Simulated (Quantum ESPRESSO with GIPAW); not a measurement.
# 39K assignment in K3NaSe2O8

The values are calculated: DFT, PBEsol, plane-wave PAW (pslibrary 1.0.0 recipes), scalar-relativistic, GIPAW shieldings (Quantum ESPRESSO with GIPAW, a patched development version). Shieldings are without the macroscopic shape term, which is common to all sites.

```xyz
14
Lattice="5.9060 0.0000 0.0000 -2.9530 5.1147 0.0000 0.0000 0.0000 7.5520" Properties=species:S:1:pos:R:3 pbc="T T T"
Se    2.9530    1.7049    5.4549
Se    0.0000    3.4098    2.0971
K     0.0000    0.0000    3.7760
K     2.9530    1.7049    1.2595
K     0.0000    3.4098    6.2925
Na    0.0000    0.0000    0.0000
O     4.3042    0.9248    6.0571
O     2.9530    3.2652    6.0571
O     1.6018    0.9248    6.0571
O    -1.3512    4.1900    1.4949
O     1.3512    4.1900    1.4949
O     0.0000    1.8496    1.4949
O     2.9530    1.7049    3.8092
O     0.0000    3.4098    3.7428
```

The cell is an entry of the Crystallography Open Database; it need not be the form that is stable at ambient conditions. The coordinates shown are those after relaxation (atoms relaxed).

The K sites:

| site | atom no. | atoms in cell | site symmetry | surroundings | bonds (Å) |
| --- | --- | --- | --- | --- | --- |
| K(1) | 3 | 1 | -3m | KO12 | 2.94 to 3.41 |
| K(2) | 4 | 2 | 3m | KO10 | 2.55 to 3.17 |

The lines, in order of position:

| line | σ_iso (ppm) | relative area | span (ppm) | skew |
| --- | --- | --- | --- | --- |
| A | 1210.1 | 1 | 25.1 | 1.00 |
| B | 1183.1 | 2 | 12.8 | 1.00 |

Q: Assign the lines to the sites.

A: A is K(1) (KO12); B is K(2) (KO10). The areas settle A and B, whose multiplicities are unique.

Measured cost of this study's runs, whether or not they are used above (PBEsol, K3NaSe2O8, 14 atoms, k-mesh 4×4×3, cutoff 75 Ry), all on 4 MPI ranks of Arm Neoverse V1, shared host:

| program | run | wall time |
| --- | --- | --- |
| Quantum ESPRESSO's pw.x | SCF | 7.9 min |
| Quantum ESPRESSO's gipaw.x | NMR shieldings | 39 min |

Each time is that of one step. Some steps read the files of earlier runs, which need not all be listed here.

[Banner, clock, file and message-heading lines were taken out of the pw.x and gipaw.x logs.]

[Logs are printed without paths, hosts, clocks, repeated set-up lines and the standing remarks that a program may print on its own settings, such as how far it seeks lower states.]

[Hosts, paths, dates, database ids (printed as entryN), source tags and the programs' standing remarks are cut or masked in the printed files.]

[This study's Quantum ESPRESSO runs used a patched development version (8.0dev).]
